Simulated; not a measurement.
**How many bands does the GW gap of ZrO2 (P2_1/c) need?**

Aim: see how the G0W0 gap of ZrO2 (P2_1/c) on LDA moves with empty bands and screening cutoff, and what each rung costs.

Program: an electronic-structure code. Level of theory: G0W0 on LDA, plane waves, PAW. Results are calculated unless marked as measured.

This is a report of a sequence of runs, with most program output left out.

### 1. The starting structure

It takes space group P2_1/c (No. 14, monoclinic). Conventional cell: a = 5.149 Å, b = 5.202 Å, c = 5.323 Å, α = 90.00°, β = 99.16°, γ = 90.00°. Nearest to Zr lie 7 O at 2.05 to 2.27 Å. O has 4 Zr at 2.15 to 2.27 Å nearest. Nearest to O lie 3 Zr at 2.05 to 2.16 Å. Farther neighbours and most contacts between anions are not listed.

The cell and positions come from the Crystallography Open Database and are kept as given unless a step says otherwise.

### 2. 473 empty bands, screening to 130 eV

Now the one-shot GW correction: screening in the RPA, then the self-energy of the levels asked for. This step takes hard PAW files.

File input.yaml:

```yaml
crystal:
  lattice:
    - [5.1487, 0.0, 0.0]
    - [0.0, 5.2023, 0.0]
    - [-0.8477618041, 0.0, 5.2551587544]
  atoms:
    - { symbol: Zr, position: [0.2762, 0.0397, 0.209] }
    - { symbol: Zr, position: [0.7238, 0.5397, 0.291] }
    - { symbol: Zr, position: [0.7238, 0.9603, 0.791] }
    - { symbol: Zr, position: [0.2762, 0.4603, 0.709] }
    - { symbol: O, position: [0.449, 0.7559, 0.4792] }
    - { symbol: O, position: [0.551, 0.2559, 0.0208] }
    - { symbol: O, position: [0.551, 0.2441, 0.5208] }
    - { symbol: O, position: [0.449, 0.7441, 0.9792] }
    - { symbol: O, position: [0.0694, 0.3315, 0.3463] }
    - { symbol: O, position: [0.9306, 0.8315, 0.1537] }
    - { symbol: O, position: [0.9306, 0.6685, 0.6537] }
    - { symbol: O, position: [0.0694, 0.1685, 0.8463] }
kpoints:
  mp_grid: { grid: [4, 4, 4] }
hamiltonian:
  xc: lda
  pseudopotentials: { kind: paw, source: dft }
scf:
  occupations: { method: fixed }
gw:
  n_empty_bands: 473
  ecut_chi: 130.0
  qp_bands: [v4, c4]
  qp_kpoints: band_edges
  screening: { model: contour_deformation }
```

The run is started by

```console
$ dft run input.yaml --threads 32 --pin off --max-ram 129024MiB --backend cuda --events-out ev --progress --plain --runs-dir out --devices 1 --max-vram 157GiB  # rebuilt from the run's record
```

Run time: 38 s. Hardware: 1 × NVIDIA GB200 with 32 threads of Arm Neoverse V2, shared host; peak memory 5.9 GiB; 2.7 min of CPU time.

This step gave:

| Quantity | Value |
| --- | --- |
| bands summed | 521 |
| RPA ε∞ on this mesh (eigenvalues) | 4.860, 5.305, 5.325 |
| plane waves in the screening matrix | 465 |
| q-points in the mesh | 64 |
| G0W0 gap on the mesh | 5.189 eV |
| k of the valence top | 0, 0, 0 |
| k of the conduction bottom | -0.5, 0, 0 |
| starting gap on the mesh | 3.555 eV |
| Z at the valence top | 0.7468 |
| Z at the conduction bottom | 0.8030 |
| least direct G0W0 gap on the computed points | 5.267 eV |

The gap on the mesh goes from 3.56 eV to 5.19 eV, a correction of +1.63 eV. Between the two edge states, bare exchange in place of the xc potential would open the gap by 11.11 eV, and correlation takes back 9.48 eV.

### 3. 972 empty bands, screening to 210 eV

Bands and screening cutoff are moved together, since each hides the error of the other.

Changes to input.yaml since step 2:

```diff
@@ -26,4 +26,4 @@
 gw:
-  n_empty_bands: 473
-  ecut_chi: 130.0
+  n_empty_bands: 972
+  ecut_chi: 210.0
   qp_bands: [v4, c4]
```

It took 100 s on 1 × NVIDIA GB200 with 32 threads; peak memory 9.9 GiB; 7.2 min of CPU time.

This step gave:

```
bands summed                                 : 1020
RPA ε∞ on this mesh (eigenvalues)            : 4.845, 5.288, 5.304
plane waves in the screening matrix          : 973
q-points in the mesh                         : 64
G0W0 gap on the mesh                         : 5.285 eV
k of the valence top                         : 0, 0, 0
k of the conduction bottom                   : -0.5, 0, 0
starting gap on the mesh                     : 3.555 eV
Z at the valence top                         : 0.7423
Z at the conduction bottom                   : 0.8016
least direct G0W0 gap on the computed points : 5.359 eV
```

Against the run with 4×4×4 mesh, 473 empty bands, screening to 130 eV, hard PAW files, the gap moves by +0.10 eV.

### 4. 1916 empty bands, screening to 330 eV

Changes to input.yaml since step 3:

```diff
@@ -26,4 +26,4 @@
 gw:
-  n_empty_bands: 972
-  ecut_chi: 210.0
+  n_empty_bands: 1916
+  ecut_chi: 330.0
   qp_bands: [v4, c4]
```

Run time: 5 min. Hardware: 1 × NVIDIA GB200 with 32 threads; peak memory 26 GiB; 19 min of CPU time.

Numbers from this step:

```
bands summed                                 : 1964
RPA ε∞ on this mesh (eigenvalues)            : 4.839, 5.281, 5.298
plane waves in the screening matrix          : 1897
G0W0 gap on the mesh                         : 5.363 eV
k of the valence top                         : 0, 0, 0
k of the conduction bottom                   : -0.5, 0, 0
starting gap on the mesh                     : 3.555 eV
least direct G0W0 gap on the computed points : 5.434 eV
```

Against the run with 4×4×4 mesh, 972 empty bands, screening to 210 eV, hard PAW files, the gap moves by +0.08 eV.

### 5. Changing the k mesh: 6×6×6 mesh, 473 empty bands, screening to 130 eV, hard PAW files

Only the mesh changes. It samples the long-range screening, which converges on its own terms. Bands and cutoff differ from the step before, so it is read against an earlier run that matches them.

Changes to input.yaml since step 4:

```diff
@@ -19,3 +19,3 @@
 kpoints:
-  mp_grid: { grid: [4, 4, 4] }
+  mp_grid: { grid: [6, 6, 6] }
 hamiltonian:
@@ -26,4 +26,4 @@
 gw:
-  n_empty_bands: 1916
-  ecut_chi: 330.0
+  n_empty_bands: 473
+  ecut_chi: 130.0
   qp_bands: [v4, c4]
```

Wall time 5.5 min (1 × NVIDIA GB200 with 32 threads); peak memory 11 GiB; 20 min of CPU time.

This step gave:

```
bands summed                                 : 521
RPA ε∞ on this mesh (eigenvalues)            : 4.859, 5.303, 5.324
plane waves in the screening matrix          : 465
G0W0 gap on the mesh                         : 5.188 eV
k of the valence top                         : 0, 0, 0
k of the conduction bottom                   : -0.5, 0, 0
starting gap on the mesh                     : 3.555 eV
least direct G0W0 gap on the computed points : 5.260 eV
```

Against the run with 4×4×4 mesh, 473 empty bands, screening to 130 eV, hard PAW files, the gap moves by −0.0002 eV.

### 6. Side by side

Times are wall times on 1 × NVIDIA GB200 with 32 threads of Arm Neoverse V2, shared host, good to a factor of about two.

| mesh | files | frequency | bands summed | cutoff (eV) | start (eV) | G0W0 (eV) | time | host memory (GiB) |
| --- | --- | --- | --- | --- | --- | --- | --- | --- |
| 4×4×4 | hard PAW | contour deformation | 521 | 130 | 3.555 | 5.189 | 38 s | 5.9 |
| 4×4×4 | hard PAW | contour deformation | 1020 | 210 | 3.555 | 5.285 | 100 s | 9.9 |
| 4×4×4 | hard PAW | contour deformation | 1964 | 330 | 3.555 | 5.363 | 5 min | 26 |
| 6×6×6 | hard PAW | contour deformation | 521 | 130 | 3.555 | 5.188 | 5.5 min | 11 |

The parts of the quasiparticle energy at the two band edges (eV; QP = start + Σx + Σc − Vxc):

| run | edge | start | Σx | Σc | Vxc | Z | QP |
| --- | --- | --- | --- | --- | --- | --- | --- |
| 521 bands | valence top | 10.07 | -25.64 | 4.52 | -20.72 | 0.75 | 9.66 |
| 521 bands | conduction bottom | 13.62 | -10.99 | -4.96 | -17.18 | 0.80 | 14.85 |
| 1020 bands | valence top | 10.07 | -25.64 | 4.26 | -20.72 | 0.74 | 9.40 |
| 1020 bands | conduction bottom | 13.62 | -10.99 | -5.12 | -17.18 | 0.80 | 14.69 |
| 1964 bands | valence top | 10.07 | -25.64 | 4.07 | -20.72 | 0.74 | 9.21 |
| 1964 bands | conduction bottom | 13.62 | -10.99 | -5.24 | -17.18 | 0.80 | 14.57 |

### 7. Outcome

```yaml
521_bands_130_ev: 5.189 eV
1020_bands_210_ev: 5.285 eV
1964_bands_330_ev: 5.363 eV
estimated_limit_in_bands_and_cutoff: 5.45 eV
mesh_and_start: 4×4×4, LDA
```

What this shows: A line in one over the bands through the two highest rungs gives 5.45 eV, +0.08 eV from the top rung; the pair below gives 5.39 eV, so the estimate is still climbing. The rungs stand 0.26 eV (521 bands), 0.16 eV (1020 bands) and 0.08 eV (1964 bands) from it. From 521 to 1964 bands the gap moves by +0.17 eV while the time grows 8.0-fold. Σc changes by −0.45 eV at the valence top and −0.28 eV at the conduction bottom, so the levels themselves move more than the gap between them. On the 6×6×6 mesh in place of 4×4×4 the gap differs by −0.0002 eV, of which +0.00 eV is already in the start. The cheapest rung within 0.1 eV of this estimate is that with 1964 bands (5 min). Gaps are over the mesh's points; an edge off the mesh would be missed. The many-body steps are scalar-relativistic: spin-orbit coupling is not in them.

[Paths, hosts, dates, memory and timing lines, banners, echoed tables and standing remarks are left out of the program output.]

[Logs are printed without paths, hosts, clocks, repeated set-up lines and the standing remarks that a program may print on its own settings, such as how far it seeks lower states.]

[Runs of the session that timed out or met a known fault of the program may be left out.]

[Cells called generated may have been cut or substituted from an entry of the Crystallography Open Database or the Materials Project.]

[Hosts, paths, dates, database ids (printed as entryN), source tags and the programs' standing remarks are cut or masked in the printed files.]
